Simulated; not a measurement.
Computed results, one entry a study.

```json
{"subject": "MnS (Browneite, F-43m): from the cell to its phonons", "lattice_ang": [[0.0, 2.4557, 2.4557], [2.4557, 0.0, 2.4557], [2.4557, 2.4557, 0.0]], "atoms": [["Mn", 0.0, 0.0, 0.0], ["S", 0.25, 0.25, 0.25]], "method": "DFT PBEsol, scalar-relativistic, plane waves, PAW; PAW set soft_1", "program": "unnamed code", "settings_of_one_run": "cutoff 420 eV, 16×16×16 k-mesh, 4×4×4 q-mesh, Methfessel-Paxton occupations, smearing width 0.2 eV, PAW set soft 1", "cost": "5 runs, 6.5 min in all on 4 threads of Arm Neoverse V1, shared host (the runs of this entry)", "notes": "This run has no spin polarisation, although Mn can carry a moment. The program’s warnings: eigensolver not converged and vibrations at or below zero. With no gap, or one that is small against the smearing, the frequencies hang on the k mesh and the smearing, most of all near Kohn anomalies. The phonon runs are without spin polarisation, although the cell has an odd electron count. The PAW files were made for PBE and serve the other functionals too. A phonon run warned that its eigensolver left some bands unconverged in a pass. These are harmonic frequencies at zero temperature: anharmonic shifts, linewidths and thermal expansion are left out.", "results": {"space_group_after_relaxation_within_0p01_a": "F-43m", "volume_per_atom": "14.8 Å³", "electronic_character": "no gap on this mesh", "highest_optical_mode_at_the_zone_centre_no_lo_to_term": "450 cm⁻¹", "lowest_optical_zone_centre_mode": "450 cm⁻¹", "lowest_mode_on_the_q_mesh_acoustic_modes_at_gamma_apart": "-96.5 cm⁻¹", "highest_frequency_on_the_path_or_at_a_solved_wavevector": "450 cm⁻¹", "imaginary_modes_on_the_4x4x4_q_mesh": "yes"}}
```

[Logs are printed without paths, hosts, clocks, repeated set-up lines and the standing remarks that a program may print on its own settings, such as how far it seeks lower states.]

[Hosts, paths, dates, database ids (printed as entryN), source tags and the programs' standing remarks are cut or masked in the printed files.]
